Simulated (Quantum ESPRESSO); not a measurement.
## CrSiTe3: which magnetic order is lowest

Does CrSiTe3 prefer parallel or opposed moments, or none?

Method: PBE with U = 3.5 eV on Cr d (ortho-atomic projectors); plane waves with GBRV 1.5 PBE potentials, no spin-orbit coupling, in Quantum ESPRESSO 7.5.

**1. Starting point**

Symmetry: R-3, No. 148, trigonal system. The conventional cell has a = 6.831 Å, b = 6.831 Å, c = 21.773 Å, α = 90.00°, β = 90.00°, γ = 120.00°. Cr has 6 Te at 2.79 to 2.80 Å nearest. Nearest to Si lie 1 Si at 2.27 Å and 3 Te at 2.53 Å. Nearest to Te lie 1 Si at 2.53 Å and 2 Cr at 2.79 to 2.80 Å. Farther neighbours and most contacts between anions are not listed.

The cell comes from Materials Project 2023-11-01, a database of computed structures, and need not be the stable phase.

**2. Run 1 (ferro ++)**

The signs are those of the starting moments on the seeded atoms, the atoms that are given a moment.

Contents of pw.in:

```
&CONTROL
  calculation = 'scf'
  prefix = 'pwscf'
  outdir = './tmp'
  pseudo_dir = './pseudo'
  disk_io = 'nowf'
/
&SYSTEM
  ibrav = 0
  celldm(1) = 8
  nat = 10
  ntyp = 3
  ecutwfc = 40
  ecutrho = 280
  nbnd = 52
  occupations = 'smearing'
  smearing = 'fd'
  degauss = 0.00367493
  nspin = 2
  starting_magnetization(1) = 0.2143
  starting_magnetization(2) = 0
  starting_magnetization(3) = 0
/
&ELECTRONS
  conv_thr = 2d-08
  electron_maxstep = 150
  mixing_beta = 0.3
/
ATOMIC_SPECIES
Cr     51.9961 cr_pbe_v1.5.uspp.F.UPF
Si     28.0850 si_pbe_v1.uspp.F.UPF
Te    127.6000 te_pbe_v1.uspp.F.UPF
CELL_PARAMETERS alat
   0.8067385939986    0.4657707444155    1.7143779670744
  -0.8067385939986    0.4657707444155    1.7143779670744
   0.0000000000000   -0.9315414888310    1.7143779670744
ATOMIC_POSITIONS crystal
Cr      0.6661873000    0.6661873000    0.6661873000
Cr      0.3338127000    0.3338127000    0.3338127000
Si      0.0522024200    0.0522024200    0.0522024200
Si      0.9477975800    0.9477975800    0.9477975800
Te      0.7211835100    0.0776504400    0.4397477900
Te      0.4397477900    0.7211835100    0.0776504400
Te      0.0776504400    0.4397477900    0.7211835100
Te      0.9223495600    0.5602522100    0.2788164900
Te      0.5602522100    0.2788164900    0.9223495600
Te      0.2788164900    0.9223495600    0.5602522100
K_POINTS automatic
4 4 4 0 0 0
HUBBARD {ortho-atomic}
U Cr-3d 3.5000
```

Started as:

```sh
> OMP_NUM_THREADS=1 mpirun -n 4 pw.x -nk 4 -in pw.in > pw.out
```

Output:

```text
Program PWSCF v.7.5 starts

     Message from routine setup:
     using ibrav=0 with symmetry is DISCOURAGED, use correct ibrav instead

     K-points division:     npool     =       4
     Subspace diagonalization in iterative solution of the eigenvalue problem:

     G-vector sticks info
     --------------------
     sticks:   dense  smooth     PW     G-vecs:    dense   smooth      PW
     Sum        4089    2337    659               156649    67585   10313

     Using Slab Decomposition

     bravais-lattice index     =            0
     lattice parameter (alat)  =       8.0000  a.u.
     unit-cell volume          =    1978.9409 (a.u.)^3
     number of atoms/cell      =           10
     number of atomic types    =            3
     number of electrons       =        72.00
     number of Kohn-Sham states=           52
     kinetic-energy cutoff     =      40.0000  Ry
     charge density cutoff     =     280.0000  Ry
     scf convergence threshold =      2.0E-08
     mixing beta               =       0.3000
     number of iterations used =            8  plain     mixing
     Exchange-correlation= SLA  PW   PBE  PBE
                           (   1   4   3   4   0   0   0)
     Hubbard projectors: ortho-atomic
     Hubbard parameters of DFT+U (Dudarev formulation) in eV:
     U(Cr-3d) =  3.5000

     Internal variables: lda_plus_u =T, lda_plus_u_kind = 0

     Internal variables: orbital_resolved =F, hub_pot_fix =F, apply_U = F

     celldm(1)=   8.000000  celldm(2)=   0.000000  celldm(3)=   0.000000
     celldm(4)=   0.000000  celldm(5)=   0.000000  celldm(6)=   0.000000

     crystal axes: (cart. coord. in units of alat)
               a(1) = (   0.806739   0.465771   1.714378 )
               a(2) = (  -0.806739   0.465771   1.714378 )
               a(3) = (   0.000000  -0.931541   1.714378 )

     reciprocal axes: (cart. coord. in units 2 pi/alat)
               b(1) = (  0.619779  0.357830  0.194434 )
               b(2) = ( -0.619779  0.357830  0.194434 )
               b(3) = ( -0.000000 -0.715660  0.194434 )

     PseudoPot. # 1 for Cr read from file:
     cr_pbe_v1.5.uspp.F.UPF
     Pseudo is Ultrasoft + core correction, Zval = 14.0
     Generated by new atomic code, or converted to UPF format
     Using radial grid of  857 points,  6 beta functions with:
                l(1) =   0
                l(2) =   0
                l(3) =   1
                l(4) =   1
                l(5) =   2
                l(6) =   2
     Q(r) pseudized with  8 coefficients,  rinner =    0.950   0.950   0.950
                                                       0.950   0.950

     PseudoPot. # 2 for Si read from file:
     si_pbe_v1.uspp.F.UPF
     Pseudo is Ultrasoft + core correction, Zval =  4.0
     Generated by new atomic code, or converted to UPF format
     Using radial grid of  899 points,  6 beta functions with:
                l(1) =   0
                l(2) =   0
                l(3) =   1
                l(4) =   1
                l(5) =   2
                l(6) =   2
     Q(r) pseudized with  8 coefficients,  rinner =    0.900   0.900   0.900
                                                       0.900   0.900

     PseudoPot. # 3 for Te read from file:
     te_pbe_v1.uspp.F.UPF
     Pseudo is Ultrasoft + core correction, Zval =  6.0
     Generated by new atomic code, or converted to UPF format
     Using radial grid of  891 points,  5 beta functions with:
                l(1) =   0
                l(2) =   0
                l(3) =   1
                l(4) =   1
                l(5) =   2
     Q(r) pseudized with  6 coefficients,  rinner =    1.800   1.800   1.800
                                                       1.800   1.800

     atomic species   valence    mass     pseudopotential
     Cr               14.00    51.99610     Cr( 1.00)
     Si                4.00    28.08500     Si( 1.00)
     Te                6.00   127.60000     Te( 1.00)

     Starting magnetic structure
     atomic species   magnetization
     Cr              0.214
     Si              0.000
     Te              0.000

      6 Sym. Ops., with inversion, found

   Cartesian axes

     site n.     atom                  positions (alat units)
         1        Cr     tau(   1) = (  -0.0000000  -0.0000000   3.4262905  )
         2        Cr     tau(   2) = (   0.0000000  -0.0000000   1.7168434  )
         3        Si     tau(   3) = (  -0.0000000   0.0000000   0.2684840  )
         4        Si     tau(   4) = (  -0.0000000  -0.0000000   4.8746499  )
         5        Te     tau(   5) = (   0.5191630  -0.0375698   2.1233972  )
         6        Te     tau(   6) = (  -0.2270451   0.4683932   2.1233972  )
         7        Te     tau(   7) = (  -0.2921179  -0.4308234   2.1233972  )
         8        Te     tau(   8) = (   0.2921179   0.4308234   3.0197367  )
         9        Te     tau(   9) = (   0.2270451  -0.4683932   3.0197367  )
        10        Te     tau(  10) = (  -0.5191630   0.0375698   3.0197367  )

     number of k points=    14  Fermi-Dirac smearing, width (Ry)=  0.0037
                       cart. coord. in units 2pi/alat
        k(    1) = (   0.0000000   0.0000000   0.0000000), wk =   0.0156250
        k(    2) = (  -0.0000000  -0.1789149   0.0486085), wk =   0.0937500
        k(    3) = (   0.0000000   0.3578298  -0.0972170), wk =   0.0468750
        k(    4) = (  -0.1549449  -0.0894575   0.0972170), wk =   0.0937500
        k(    5) = (  -0.1549449   0.4472873  -0.0486085), wk =   0.0937500
        [... 9 further k-points ...]

     Dense  grid:   156649 G-vectors     FFT dimensions: (  90,  90,  90)

     Smooth grid:    67585 G-vectors     FFT dimensions: (  64,  64,  64)

     Generating pointlists ...
     new r_m :   0.2722 (alat units)  2.1774 (a.u.) for type    1
     new r_m :   0.2215 (alat units)  1.7720 (a.u.) for type    2
     new r_m :   0.2461 (alat units)  1.9684 (a.u.) for type    3

     Initial potential from superposition of free atoms

     starting charge      69.9973, renormalised to      72.0000

     negative rho (up, down):  1.056E-03 6.809E-04

     STARTING HUBBARD OCCUPATIONS:

     =================== HUBBARD OCCUPATIONS ===================
     ------------------------ ATOM    1 ------------------------
     Tr[ns(  1)] (up, down, total) =   3.40000  0.00000  3.40000
     Atomic magnetic moment for atom   1 =   3.40000
     [... lines left out ...]
     ------------------------ ATOM    2 ------------------------
     Tr[ns(  2)] (up, down, total) =   3.40000  0.00000  3.40000
     Atomic magnetic moment for atom   2 =   3.40000
     [... lines left out ...]
     Number of occupied Hubbard levels =    6.8000

     Atomic wfc used for Hubbard projectors are orthogonalized

     Starting wfcs are   52 randomized atomic wfcs

     Self-consistent Calculation

     iteration #  1     ecut=    40.00 Ry     beta= 0.30
     Davidson diagonalization with overlap
     ethr =  1.00E-02,  avg # of iterations =  3.4

     =================== HUBBARD OCCUPATIONS ===================
     ------------------------ ATOM    1 ------------------------
     Tr[ns(  1)] (up, down, total) =   4.42382  0.57732  5.00114
     Atomic magnetic moment for atom   1 =   3.84651
     [... lines left out ...]
     ------------------------ ATOM    2 ------------------------
     Tr[ns(  2)] (up, down, total) =   4.42382  0.57732  5.00114
     Atomic magnetic moment for atom   2 =   3.84651
     [... lines left out ...]
     Number of occupied Hubbard levels =   10.0023

     negative rho (up, down):  4.591E-04 1.174E-03

     total energy              =    -528.69923961 Ry
     estimated scf accuracy    <       1.31049280 Ry

     total magnetization       =     6.06 Bohr mag/cell
     absolute magnetization    =     9.23 Bohr mag/cell

     iteration #  2     ecut=    40.00 Ry     beta= 0.30
     Davidson diagonalization with overlap
     ethr =  1.82E-03,  avg # of iterations =  2.4

     negative rho (up, down):  3.668E-04 2.281E-03

     total energy              =    -528.90447673 Ry
     estimated scf accuracy    <       1.10619051 Ry

     total magnetization       =     6.00 Bohr mag/cell
     absolute magnetization    =     7.75 Bohr mag/cell

     iteration #  3     ecut=    40.00 Ry     beta= 0.30
     Davidson diagonalization with overlap
     ethr =  1.54E-03,  avg # of iterations =  1.1

     negative rho (up, down):  0.000E+00 5.602E-03

     total energy              =    -529.02936604 Ry
     estimated scf accuracy    <       0.06328005 Ry

     total magnetization       =     6.01 Bohr mag/cell
     absolute magnetization    =     9.01 Bohr mag/cell

     [... further iterations left out ...]

     iteration # 10     ecut=    40.00 Ry     beta= 0.30
     Davidson diagonalization with overlap
     ethr =  1.25E-08,  avg # of iterations =  2.0

     negative rho (up, down):  0.000E+00 1.070E-02

     total energy              =    -529.05304172 Ry
     estimated scf accuracy    <       0.00000183 Ry

     total magnetization       =     6.00 Bohr mag/cell
     absolute magnetization    =     9.49 Bohr mag/cell

     iteration # 11     ecut=    40.00 Ry     beta= 0.30
     Davidson diagonalization with overlap
     ethr =  2.55E-09,  avg # of iterations =  2.5

     negative rho (up, down):  0.000E+00 1.071E-02

     total energy              =    -529.05304394 Ry
     estimated scf accuracy    <       0.00000049 Ry

     total magnetization       =     6.00 Bohr mag/cell
     absolute magnetization    =     9.50 Bohr mag/cell

     iteration # 12     ecut=    40.00 Ry     beta= 0.30
     Davidson diagonalization with overlap
     ethr =  6.76E-10,  avg # of iterations =  3.0

     negative rho (up, down):  0.000E+00 1.071E-02

     total energy              =    -529.05304459 Ry
     estimated scf accuracy    <       0.00000013 Ry

     total magnetization       =     6.00 Bohr mag/cell
     absolute magnetization    =     9.51 Bohr mag/cell

     iteration # 13     ecut=    40.00 Ry     beta= 0.30
     Davidson diagonalization with overlap
     ethr =  1.84E-10,  avg # of iterations =  2.2

     negative rho (up, down):  0.000E+00 1.072E-02

     Magnetic moment per site  (integrated on atomic sphere of radius R)
     atom   1 (R=0.272)  charge= 12.5405  magn=  3.5442
     atom   2 (R=0.272)  charge= 12.5405  magn=  3.5442
     atom   3 (R=0.221)  charge=  1.6197  magn=  0.0110
     atom   4 (R=0.221)  charge=  1.6197  magn=  0.0110
     atom   5 (R=0.246)  charge=  2.6807  magn= -0.1334
     atom   6 (R=0.246)  charge=  2.6807  magn= -0.1334
     atom   7 (R=0.246)  charge=  2.6807  magn= -0.1334
     atom   8 (R=0.246)  charge=  2.6807  magn= -0.1334
     atom   9 (R=0.246)  charge=  2.6807  magn= -0.1334
     atom  10 (R=0.246)  charge=  2.6807  magn= -0.1334

     End of self-consistent calculation

     =================== HUBBARD OCCUPATIONS ===================
     ------------------------ ATOM    1 ------------------------
     Tr[ns(  1)] (up, down, total) =   4.15224  0.34456  4.49680
     Atomic magnetic moment for atom   1 =   3.80768
     [... lines left out ...]
     ------------------------ ATOM    2 ------------------------
     Tr[ns(  2)] (up, down, total) =   4.15224  0.34456  4.49680
     Atomic magnetic moment for atom   2 =   3.80768
     [... lines left out ...]
     Number of occupied Hubbard levels =    8.9936

     [... lines left out ...]
     the Fermi energy is     6.0119 ev

!    total energy              =    -529.05304478 Ry
     estimated scf accuracy    <       0.00000002 Ry
     smearing contrib. (-TS)   =      -0.00012172 Ry
     internal energy E=F+TS    =    -529.05292306 Ry

     The total energy is F=E-TS. E is the sum of the following terms:
     one-electron contribution =    -348.04323306 Ry
     hartree contribution      =     197.52423087 Ry
     xc contribution           =    -140.55448324 Ry
     ewald contribution        =    -238.19940137 Ry
     Hubbard energy            =       0.21996374 Ry

     total magnetization       =     6.00 Bohr mag/cell
     absolute magnetization    =     9.51 Bohr mag/cell

     convergence has been achieved in  13 iterations

=------------------------------------------------------------------------------=
   JOB DONE.
=------------------------------------------------------------------------------=
```

Wall time 91 s (4 MPI ranks of Intel Xeon 6975P-C (Granite Rapids), shared host); peak memory 1.5 GiB.

Spin moment in the atom's sphere by atom:

```csv
atom,spin moment in the atom's sphere (μB)
Cr1,3.54
Cr2,3.54
Si3,0.01
Si4,0.01
Te5,-0.13
Te6,-0.13
Te7,-0.13
Te8,-0.13
Te9,-0.13
Te10,-0.13
```

Numbers from this step:

* smearing term TS: 0.001656 eV
* magnetization: 6 μB
* absolute magnetization: 9.51 μB
* final state: ferromagnetic

[end of part 1 of 2]

[Logs and program files are shortened in this print: banners, set-up blocks, solver, clock and traceback lines can be left out without a mark of their own.]

[Logs are printed without paths, hosts, clocks, repeated set-up lines and the standing remarks that a program may print on its own settings, such as how far it seeks lower states.]

[Hosts, paths, dates, database ids (printed as entryN), source tags and the programs' standing remarks are cut or masked in the printed files.]

[Where a cell is said to come from a database of computed structures, the database is the Materials Project.]
